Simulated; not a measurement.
# Calculated records

```xyz
14
Lattice="5.053 0.000 0.000 -2.526 4.376 0.000 0.000 0.000 9.369" Properties=species:S:1:pos:R:3 pbc="T T T" subject="The energy per atom of Ti6O (P-31c)" method="plane-wave PAW DFT, PBEsol; relaxation of a reference phase for chemical potentials; PAW set soft_1" program="unnamed code" settings="cutoff 420 eV, 9×9×4 k-mesh, smearing width 0.05 eV, PAW set soft 1" cost="1 run, 79 s in all on 4 threads of Arm Neoverse V1, shared host (the runs of this entry)" notes="This run has no spin polarisation, although Ti can carry a moment." formation_energy_from_ti_hcp_and_o_o2_molecule="-0.873 eV/atom" volume_per_atom_start_and_end="15.24 and 14.80 Å³" cell_vectors_at_the_end_lengths="5.053, 5.053, 9.369 Å"
Ti    1.698    2.905    3.565
Ti   -0.839    4.358    8.249
Ti    0.839    4.358    5.804
Ti    1.667    2.923    8.249
Ti    0.859    1.452    1.120
Ti    4.193    1.452    3.565
Ti    1.687    0.018    3.565
Ti    3.365    0.018    1.120
Ti   -0.828    1.470    8.249
Ti    0.828    1.470    5.804
Ti   -1.667    2.923    5.804
Ti    3.355    2.905    1.120
O     2.526    1.459    2.342
O     0.000    2.917    7.027
```

[Logs are printed without paths, hosts, clocks, repeated set-up lines and the standing remarks that a program may print on its own settings, such as how far it seeks lower states.]

[Hosts, paths, dates, database ids (printed as entryN), source tags and the programs' standing remarks are cut or masked in the printed files.]
